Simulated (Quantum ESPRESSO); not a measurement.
# Monolayer T-SnSe2, strain +2 %: surface electronic structure, part 4 of 4

Wanted: the bands by layer, the work function or ionisation potential, and valence spectra of monolayer T-SnSe2, strain +2 %. Spin–orbit coupling is left out of the bands unless a step names it.

Quantum ESPRESSO 7.5; DFT, PBEsol, plane waves, ultrasoft GBRV pseudopotentials, scalar-relativistic.

So far, gap on the k-mesh (eV): step 3 (relaxation) 0.836; step 4 (self-consistent run) 0.838.

### 6. Bands by layer

The bands are solved at chosen points on the fixed potential, and their plane-wave coefficients give each state's share by layer.

Contents of bands.in:

```
&control
  calculation = 'bands'
  prefix = 'pes'
  outdir = './tmp'
  pseudo_dir = './pp'
  verbosity = 'high'
/
&system
  ibrav = 0
  nat = 3
  ntyp = 2
  ecutwfc = 40.0
  ecutrho = 200.0
  occupations = 'smearing'
  nbnd = 21
  smearing = 'fd'
  degauss = 0.00147
/
&electrons
  conv_thr = 1.8e-08
  mixing_beta = 0.3
  electron_maxstep = 120
  mixing_mode = 'local-TF'
  diago_full_acc = .true.
/
ATOMIC_SPECIES
Se 78.9710 se_pbesol_v1.uspp.F.UPF
Sn 118.7100 sn_pbesol_v1.4.uspp.F.UPF
CELL_PARAMETERS angstrom
 3.887219880 0.000000000 0.000000000
 -1.943609940 3.366429600 0.000000000
 0.000000000 0.000000000 18.055728200
ATOMIC_POSITIONS crystal
Se 0.333333330 0.666666670 0.586000800
Sn 0.000000000 0.000000000 0.500000000
Se 0.666666670 0.333333330 0.413999200
K_POINTS crystal
48
 0.33333333 0.33333333 0.00000000 1
 0.31666667 0.31666667 0.00000000 1
 0.30000000 0.30000000 0.00000000 1
 0.28333333 0.28333333 0.00000000 1
 0.26666667 0.26666667 0.00000000 1
 0.25000000 0.25000000 0.00000000 1
 ! [... 40 more points ...]
 0.36666667 0.26666667 0.00000000 1
 0.35000000 0.30000000 0.00000000 1
```

Run with:

```sh
$ OMP_NUM_THREADS=1 mpirun -n 4 pw.x -nk 4 -in bands.in > bands.out
```

The program printed:

```text
[banner, memory and clock lines left out]
Program PWSCF v.7.5 starts

          URL

     Atomic positions and unit cell read from directory:
     ./tmp/pes.save/

     Message from routine setup:
     using ibrav=0 with symmetry is DISCOURAGED, use correct ibrav instead

     G-vector sticks info

     bravais-lattice index     =            0
     lattice parameter (alat)  =       7.3458  a.u.
     unit-cell volume          =    1594.4843 (a.u.)^3
     number of atoms/cell      =            3
     number of atomic types    =            2
     number of electrons       =        26.00
     number of Kohn-Sham states=           21
     kinetic-energy cutoff     =      40.0000  Ry
     charge density cutoff     =     200.0000  Ry
     Exchange-correlation= SLA  PW   PSX  PSC
                           (   1   4  10   8   0   0   0)

     celldm(1)=   7.345781  celldm(2)=   0.000000  celldm(3)=   0.000000
     celldm(4)=   0.000000  celldm(5)=   0.000000  celldm(6)=   0.000000

     crystal axes: (cart. coord. in units of alat)
               a(1) = (   1.000000   0.000000   0.000000 )
               a(2) = (  -0.500000   0.866025   0.000000 )
               a(3) = (   0.000000   0.000000   4.644895 )

     reciprocal axes: (cart. coord. in units 2 pi/alat)
               b(1) = (  1.000000  0.577351 -0.000000 )
               b(2) = (  0.000000  1.154701  0.000000 )
               b(3) = (  0.000000 -0.000000  0.215290 )

     PseudoPot. # 1 for Se read from file:
     ./pp/se_pbesol_v1.uspp.F.UPF
     Pseudo is Ultrasoft + core correction, Zval =  6.0
     Generated by new atomic code, or converted to UPF format
     Using radial grid of  877 points,  6 beta functions with:
                l(1) =   0
                l(2) =   0
                l(3) =   1
                l(4) =   1
                l(5) =   2
                l(6) =   2
     Q(r) pseudized with  8 coefficients,  rinner =    1.300   1.300   1.300
                                                       1.300   1.300

     PseudoPot. # 2 for Sn read from file:
     ./pp/sn_pbesol_v1.4.uspp.F.UPF
     Pseudo is Ultrasoft + core correction, Zval = 14.0
     Generated by new atomic code, or converted to UPF format
     Using radial grid of  891 points,  6 beta functions with:
                l(1) =   0
                l(2) =   0
                l(3) =   1
                l(4) =   1
                l(5) =   2
                l(6) =   2
     Q(r) pseudized with  8 coefficients,  rinner =    1.350   1.350   1.350
                                                       1.350   1.350

     atomic species   valence    mass     pseudopotential
     Se                6.00    78.97100     Se( 1.00)
     Sn               14.00   118.71000     Sn( 1.00)

     12 Sym. Ops., with inversion, found

                                    s                        frac. trans.

      isym =  1     identity

 cryst.   s( 1) = (     1          0          0      )
                  (     0          1          0      )
                  (     0          0          1      )

 cart.    s( 1) = (  1.0000000 -0.0000000  0.0000000 )
                  (  0.0000000  1.0000000  0.0000000 )
                  (  0.0000000  0.0000000  1.0000000 )

      isym =  2     180 deg rotation - cart. axis [1,0,0]

 cryst.   s( 2) = (     1          0          0      )
                  (    -1         -1          0      )
                  (     0          0         -1      )

 cart.    s( 2) = (  1.0000000 -0.0000000  0.0000000 )
                  (  0.0000000 -1.0000000  0.0000000 )
                  (  0.0000000  0.0000000 -1.0000000 )

      isym =  3     120 deg rotation - cryst. axis [0,0,1]

 cryst.   s( 3) = (     0          1          0      )
                  (    -1         -1          0      )
                  (     0          0          1      )

 cart.    s( 3) = ( -0.5000000 -0.8660258  0.0000000 )
[...]
isym =  4     120 deg rotation - cryst. axis [0,0,-1]

 cryst.   s( 4) = (    -1         -1          0      )
[...]
cart.    s( 4) = ( -0.5000000  0.8660258  0.0000000 )
[...]
isym =  5     180 deg rotation - cryst. axis [0,1,0]

 cryst.   s( 5) = (    -1         -1          0      )
[...]
cart.    s( 5) = ( -0.5000000 -0.8660258  0.0000000 )
[...]
isym =  6     180 deg rotation - cryst. axis [1,1,0]

 cryst.   s( 6) = (     0          1          0      )
[...]
cart.    s( 6) = ( -0.5000000  0.8660258  0.0000000 )
[...]
isym =  7     inversion

 cryst.   s( 7) = (    -1          0          0      )
[...]
cart.    s( 7) = ( -1.0000000  0.0000000  0.0000000 )
[...]
isym =  8     inv. 180 deg rotation - cart. axis [1,0,0]

 cryst.   s( 8) = (    -1          0          0      )
[...]
cart.    s( 8) = ( -1.0000000  0.0000000  0.0000000 )
[...]
isym =  9     inv. 120 deg rotation - cryst. axis [0,0,1]

 cryst.   s( 9) = (     0         -1          0      )
[...]
cart.    s( 9) = (  0.5000000  0.8660258  0.0000000 )
[...]
isym = 10     inv. 120 deg rotation - cryst. axis [0,0,-1]

 cryst.   s(10) = (     1          1          0      )
[...]
number of k points=    48  Fermi-Dirac smearing, width (Ry)=  0.0015
                       cart. coord. in units 2pi/alat
        k(    1) = (   0.3333333   0.5773505   0.0000000), wk =   0.0416667
        k(    2) = (   0.3166667   0.5484830   0.0000000), wk =   0.0416667
        k(    3) = (   0.3000000   0.5196155   0.0000000), wk =   0.0416667
        k(    4) = (   0.2833333   0.4907480   0.0000000), wk =   0.0416667
        k(    5) = (   0.2666667   0.4618804   0.0000000), wk =   0.0416667
        k(    6) = (   0.2500000   0.4330129   0.0000000), wk =   0.0416667
        k(    7) = (   0.2333333   0.4041454   0.0000000), wk =   0.0416667
        k(    8) = (   0.2166667   0.3752779   0.0000000), wk =   0.0416667
        k(    9) = (   0.2000000   0.3464103   0.0000000), wk =   0.0416667
        k(   10) = (   0.1833333   0.3175428   0.0000000), wk =   0.0416667
[...]
cryst. coord.
[...]
k(   44) = (   0.4166667   0.1666667   0.0000000), wk =   0.0416667
        k(   45) = (   0.4000000   0.2000000   0.0000000), wk =   0.0416667
        k(   46) = (   0.3833333   0.2333333   0.0000000), wk =   0.0416667
        k(   47) = (   0.3666667   0.2666667   0.0000000), wk =   0.0416667
        k(   48) = (   0.3500000   0.3000000   0.0000000), wk =   0.0416667

     Dense  grid:    76353 G-vectors     FFT dimensions: (  36,  36, 160)

     Smooth grid:    54443 G-vectors     FFT dimensions: (  30,  30, 144)

     Dynamical RAM for                 wfc:       2.18 MB

     Dynamical RAM for     wfc (w. buffer):       2.18 MB

     Dynamical RAM for           str. fact:       2.33 MB

     Dynamical RAM for           local pot:       0.00 MB

     Dynamical RAM for          nlocal pot:       5.61 MB

     Dynamical RAM for                qrad:       2.27 MB

     Dynamical RAM for          rho,v,vnew:       8.24 MB

     Dynamical RAM for           G-vectors:       4.78 MB

     Dynamical RAM for          h,s,v(r/c):       0.08 MB

     Dynamical RAM for          <psi|beta>:       0.02 MB

     Dynamical RAM for                 psi:       4.37 MB

     Dynamical RAM for                hpsi:       4.37 MB

     Dynamical RAM for                spsi:       4.37 MB

     Dynamical RAM for      wfcinit/wfcrot:       4.38 MB

     Dynamical RAM for           addusdens:      55.63 MB

     The potential is recalculated from file :
     ./tmp/pes.save/charge-density

     negative rho (up, down):  3.345E-04 0.000E+00
     Starting wfcs are   17 randomized atomic wfcs +    4 random wfcs

     Band Structure Calculation
     Davidson diagonalization with overlap

     Computing kpt #:     1  of    12 on this pool

     Computing kpt #:     2  of    12 on this pool

     Computing kpt #:     3  of    12 on this pool

     Computing kpt #:     4  of    12 on this pool

     Computing kpt #:     5  of    12 on this pool

     Computing kpt #:     6  of    12 on this pool

     Computing kpt #:     7  of    12 on this pool

     Computing kpt #:     8  of    12 on this pool

     Computing kpt #:     9  of    12 on this pool

     Computing kpt #:    10  of    12 on this pool

     Computing kpt #:    11  of    12 on this pool

     Computing kpt #:    12  of    12 on this pool

     ethr =  6.92E-11,  avg # of iterations = 70.6

     End of band structure calculation

          k = 0.3333 0.5774 0.0000 (  6768 PWs)   bands (ev):

   -23.0821 -23.0821 -23.0215 -23.0215 -23.0093 -13.6407 -13.6407  -9.1895
    -5.6330  -5.6330  -5.2149  -2.7492  -2.7492  -0.1147   3.3999   3.3999
     4.5533   5.8587   6.4962   6.4962   6.6834

          k = 0.3167 0.5485 0.0000 (  6774 PWs)   bands (ev):

   -23.0860 -23.0781 -23.0237 -23.0196 -23.0090 -13.6959 -13.5975  -9.1797
    -5.6757  -5.6185  -5.1494  -2.8235  -2.6771  -0.1153   3.3021   3.4863
     4.5220   5.7782   6.3040   6.5985   6.7112

          k = 0.3000 0.5196 0.0000 (  6763 PWs)   bands (ev):

   -23.0894 -23.0743 -23.0258 -23.0187 -23.0082 -13.7691 -13.5624  -9.1472
    -5.7540  -5.5733  -5.0051  -2.9048  -2.6027  -0.1128   3.1872   3.5692
     4.4434   5.6423   6.0485   6.5342   6.7472

          k = 0.2833 0.4907 0.0000 (  6771 PWs)   bands (ev):

   -23.0921 -23.0708 -23.0277 -23.0188 -23.0069 -13.8599 -13.5374  -9.0891
    -5.8168  -5.5038  -4.8292  -2.9862  -2.5316  -0.1035   3.0692   3.6375
     4.3346   5.5132   5.7744   6.3598   6.7419

          k = 0.2667 0.4619 0.0000 (  6789 PWs)   bands (ev):

   -23.0941 -23.0677 -23.0293 -23.0194 -23.0059 -13.9663 -13.5241  -9.0043
    -5.8465  -5.4165  -4.6378  -3.0591  -2.4690  -0.0872   2.9601   3.6798
     4.2068   5.4091   5.5051   6.1509   6.6377

          k = 0.2500 0.4330 0.0000 (  6825 PWs)   bands (ev):

[...]
4.0689   5.2541   5.3370   5.9392   6.4387

          k = 0.2333 0.4041 0.0000 (  6813 PWs)   bands (ev):

[...]
3.9291   5.0302   5.2972   5.7374   6.1999

          k = 0.2167 0.3753 0.0000 (  6829 PWs)   bands (ev):

[...]
3.7962   4.8391   5.2728   5.5640   5.9555

          k = 0.2000 0.3464 0.0000 (  6841 PWs)   bands (ev):

[...]
3.6800   4.6836   5.1906   5.4908   5.7212

          k = 0.1833 0.3175 0.0000 (  6835 PWs)   bands (ev):

[...]
3.5897   4.5621   5.0229   5.5069   5.5433

[...]
k = 0.4167 0.4330 0.0000 (  6788 PWs)   bands (ev):

[...]
3.8056   4.3160   6.7454   6.7535   7.0446

          k = 0.4000 0.4619 0.0000 (  6780 PWs)   bands (ev):

[...]
3.9567   4.6070   6.7267   6.7907   6.8842

          k = 0.3833 0.4907 0.0000 (  6778 PWs)   bands (ev):

[...]
-5.9058  -5.4472  -4.8175  -2.8833  -2.6068  -0.1967   3.2332   3.4596
     4.1739   4.9576   6.6570   6.7159   6.8089

          k = 0.3667 0.5196 0.0000 (  6790 PWs)   bands (ev):

   -23.0907 -23.0733 -23.0272 -23.0166 -23.0087 -13.7410 -13.5799  -9.1619
    -5.7918  -5.5500  -4.9959  -2.8601  -2.6395  -0.1409   3.2616   3.4916
     4.3814   5.3473   6.5439   6.6059   6.7882

          k = 0.3500 0.5485 0.0000 (  6778 PWs)   bands (ev):

   -23.0863 -23.0778 -23.0241 -23.0191 -23.0091 -13.6894 -13.6027  -9.1816
    -5.6856  -5.6115  -5.1472  -2.8126  -2.6871  -0.1189   3.3211   3.4669
     4.5130   5.7082   6.4455   6.5625   6.7293

     XML data file, pseudopotentials, collected wavefunctions

                                        0.00s GPU  (     851 calls)
```

The job ended after 40 s (4 MPI ranks of Arm Neoverse V2, shared host).

A(k,E), total over k along the path and E. Zero: valence-band maximum.

Ten even steps from '0' (0.03 eV⁻¹) to '9' (3.88 eV⁻¹), each cell a mean:
```
543234433212221146543333345655
001233443334444531000000022000
000000124433333212233333310000
000000000231002321000000000000
000000000013331000000000000000
000111222210000120000000000000
222221110122123212210000002322
000000000001210000023211121000
000000000000000000000122100000
000111111245654333332222110000
553323467769998533444555565555
122333433374236662100000001111
000023113510001325543211110000
001311144000000031134555543100
332233420000000002200000023333
765433100000000000131000001357
111100000000000000002332233211
000000000000000000000000000000
000000001222222210000000000000
000001222100000112210000000000
000122000000000000022200000000
332100000000000000000122222333
```
Columns: k along the path (Å⁻¹) from 0 to 2.55; rows upwards: E (eV) from -7.28 to 5.63.

A(k,E), top over k along the path and E. Zero: valence-band maximum.

Ten even steps from '0' (0.01 eV⁻¹) to '9' (1.17 eV⁻¹), each cell a mean:
```
442124432111111124433333334544
001222332222222330000000021000
000000023322222111222222210000
000000000120001221000000000000
000000000002221000000000000000
000111222100000110000000000000
333221110122112112210000002333
000000000001110000022211121000
000000000000000000000122100000
001111111346664433333222110000
654333567779998533445555666566
123334443364235662100000011211
000123102410001225542111110000
001310133000000021124444443100
332223420000000002100000022333
654332000000000000121000001356
011100000000000000001222222210
000000000000000000000000000000
000000001122222110000000000000
000000121100000012100000000000
000011000000000000011100000000
111000000000000000000011111111
```
Columns: k along the path (Å⁻¹) from 0 to 2.55; rows upwards: E (eV) from -7.28 to 5.63.

A(k,E), middle over k along the path and E. Zero: valence-band maximum.

Ten even steps from '_' (0.01 eV⁻¹) to '@' (0.64 eV⁻¹), each cell a mean:
```
@@%%++--==++++====--..______....**@@%%**++========**%%@@@@@@
__..--++++++****==++##########%%++..______________::::....__
__________....--++****######**--..::::::::::......__________
__________________::::..__..::--::..________________________
______________________::::::..______________________________
______......::::::::__________..::__________________________
::::::::::......__..::::..::::....----..____________::::::::
______________________..::..__________::--::....::--..______
__________________________________________..::::::__________
__________________....::::::....____________________________
--::::........::::----++++++==::::::::::::::::::::::::::----
__................::++::..::======::________________________
________....____::==..______..::..--====::::......__________
____........::++==______________--....::==++++****==--..____
..::::--==++++::__________________::::____________::==--::..
%%##**==--::..______________________::--..__________..==**%%
........________________________________::--::::::::--::....
____________________________________________________________
______________..::==============::..________________________
__________..==++--::..........::--====::____________________
____..--++==..______________________..--++--..........______
****++--..________________________________::==++++++++++****
```
Columns: k along the path (Å⁻¹) from 0 to 2.55; rows upwards: E (eV) from -7.28 to 5.63.

Peaks of A(k,E) at the labelled points: for each region the eleven nearest the zero at most, each over 6 % of that point's highest, and the highest may be left out; weight and spread sum the levels within three half widths or 0.3 eV, so near peaks share levels. Peaks of the spectral function, the first 40 of 57 rows:

| point | weight on | E (eV) | A (1/eV) | weight near the peak | rms spread of levels (eV) |
| --- | --- | --- | --- | --- | --- |
| K | total | -7.1 | 2.13 | 1 | 0 |
| K | total | -3.54 | 4.496 | 3 | 0.197 |
| K | total | -3.12 | 2.632 | 3 | 0.197 |
| K | total | -0.66 | 4.261 | 2 | 0 |
| K | total | 1.98 | 2.148 | 1 | 0 |
| K | total | 5.5 | 4.251 | 2 | 0 |
| K | top | -7.1 | 0.255 | 0.119 | 0 |
| K | top | -3.54 | 1.122 | 0.806 | 0.204 |
| K | top | -3.12 | 0.793 | 0.806 | 0.204 |
| K | top | -0.66 | 1.407 | 0.661 | 0 |
| K | top | 1.98 | 0.742 | 0.346 | 0 |
| K | top | 5.5 | 1.073 | 0.504 | 0 |
| K | middle | -7.1 | 0.717 | 0.338 | 0 |
| K | middle | -3.54 | 0.947 | 0.475 | 0.107 |
| K | middle | -0.66 | 0.401 | 0.187 | 0 |
| K | middle | 1.98 | 0.344 | 0.16 | 0 |
| K | middle | 5.5 | 1.2 | 0.565 | 0 |
| Γ | total | -5.38 | 2.131 | 1 | 0 |
| Γ | total | -0.78 | 3.209 | 3 | 0.146 |
| Γ | total | -0.52 | 5.191 | 5 | 0.272 |
| Γ | total | -0.12 | 4.895 | 4 | 0.201 |
| Γ | total | 1.46 | 2.223 | 1 | 0 |
| Γ | total | 2.88 | 2.207 | 1 | 0 |
| Γ | total | 4.52 | 4.329 | 2 | 0 |
| Γ | top | -5.38 | 0.558 | 0.262 | 0 |
| Γ | top | -0.8 | 0.968 | 0.887 | 0.147 |
| Γ | top | -0.52 | 1.537 | 1.552 | 0.274 |
| Γ | top | -0.12 | 1.599 | 1.247 | 0.2 |
| Γ | top | 1.46 | 0.485 | 0.215 | 0 |
| Γ | top | 2.88 | 0.479 | 0.216 | 0 |
| Γ | top | 4.52 | 0.737 | 0.337 | 0 |
| Γ | middle | -5.38 | 0.613 | 0.289 | 0 |
| Γ | middle | -0.52 | 0.536 | 0.431 | 0.252 |
| Γ | middle | -0.12 | 0.335 | 0.343 | 0.193 |
| Γ | middle | 1.48 | 0.342 | 0.156 | 0 |
| Γ | middle | 2.88 | 0.269 | 0.119 | 0 |
| Γ | middle | 4.52 | 1.446 | 0.68 | 0 |
| M | total | -6.94 | 2.137 | 1 | 0 |
| M | total | -4.22 | 2.153 | 1 | 0 |
| M | total | -2.18 | 3.339 | 2 | 0.081 |

States with weight above 0.08 nearest the zero at K of the zone, within the window kept, -7.1 to 5.6 eV (levels that the program groups as degenerate share a row):

| E (eV) | weight, total | weight, top | weight, middle |
| --- | --- | --- | --- |
| -7.09 | 1.00 | 0.12 | 0.34 |
| -3.54 | 2.00 | 0.49 | 0.44 |
| -3.12 | 1.00 | 0.31 | 0.03 |
| -0.65 | 2.00 | 0.66 | 0.19 |
| 1.98 | 1.00 | 0.35 | 0.16 |
| 5.50 | 2.00 | 0.50 | 0.56 |

States with weight above 0.08 nearest the zero at Γ of the zone, within the window kept, -7.1 to 5.6 eV (levels that the program groups as degenerate share a row):

| E (eV) | weight, total | weight, top | weight, middle |
| --- | --- | --- | --- |
| -5.39 | 1.00 | 0.26 | 0.29 |
| -0.82 | 1.00 | 0.30 | 0.09 |
| -0.52 | 2.00 | 0.58 | 0.22 |
| -0.12 | 2.00 | 0.67 | 0.12 |
| 1.47 | 1.00 | 0.21 | 0.16 |
| 2.89 | 1.00 | 0.22 | 0.12 |
| 4.51 | 2.00 | 0.34 | 0.68 |

States with weight above 0.08 nearest the zero at M of the zone, within the window kept, -7.1 to 5.6 eV (levels that the program groups as degenerate share a row):

| E (eV) | weight, total | weight, top | weight, middle |
| --- | --- | --- | --- |
| -6.94 | 1.00 | 0.16 | 0.30 |
| -4.23 | 1.00 | 0.27 | 0.15 |
| -2.25 | 1.00 | 0.23 | 0.19 |
| -2.09 | 1.00 | 0.29 | 0.18 |
| -0.52 | 1.00 | 0.31 | 0.12 |
| -0.27 | 1.00 | 0.37 | 0.02 |
| 0.84 | 1.00 | 0.28 | 0.18 |
| 4.09 | 1.00 | 0.25 | 0.09 |

### 7. Summary of results

| Property | Result |
| --- | --- |
| ionisation potential | 6.20 eV |
| electron affinity (Kohn–Sham) | 5.36 eV |

In words: The valence top of monolayer T-SnSe2, strain +2 % lies 6.20 eV below the vacuum and the lowest empty level 5.36 eV. The gap on the path is indirect, from a point between Γ and M to M. The scalar-relativistic gap is 0.20 eV wider than in the crystal as given, the usual direction, since the bands that disperse along the stacking narrow in few sheets; relaxation of the sheet may add to it. The strain counts from the parent's lattice, not from this functional's own. Spin–orbit coupling is left out, which matters for the heavy atoms here. The affinity uses the Kohn–Sham gap, which is too small, so the true affinity is lower and the true ionisation potential usually higher.

[Logs are printed without paths, hosts, clocks, repeated set-up lines and the standing remarks that a program may print on its own settings, such as how far it seeks lower states.]

[Hosts, paths, dates, database ids (printed as entryN), source tags and the programs' standing remarks are cut or masked in the printed files.]

[Maps of the electrostatic potential energy from the unnamed code leave out the sawtooth potential of an applied field or a dipole correction, so their vacuum need not be flat; work functions include it.]
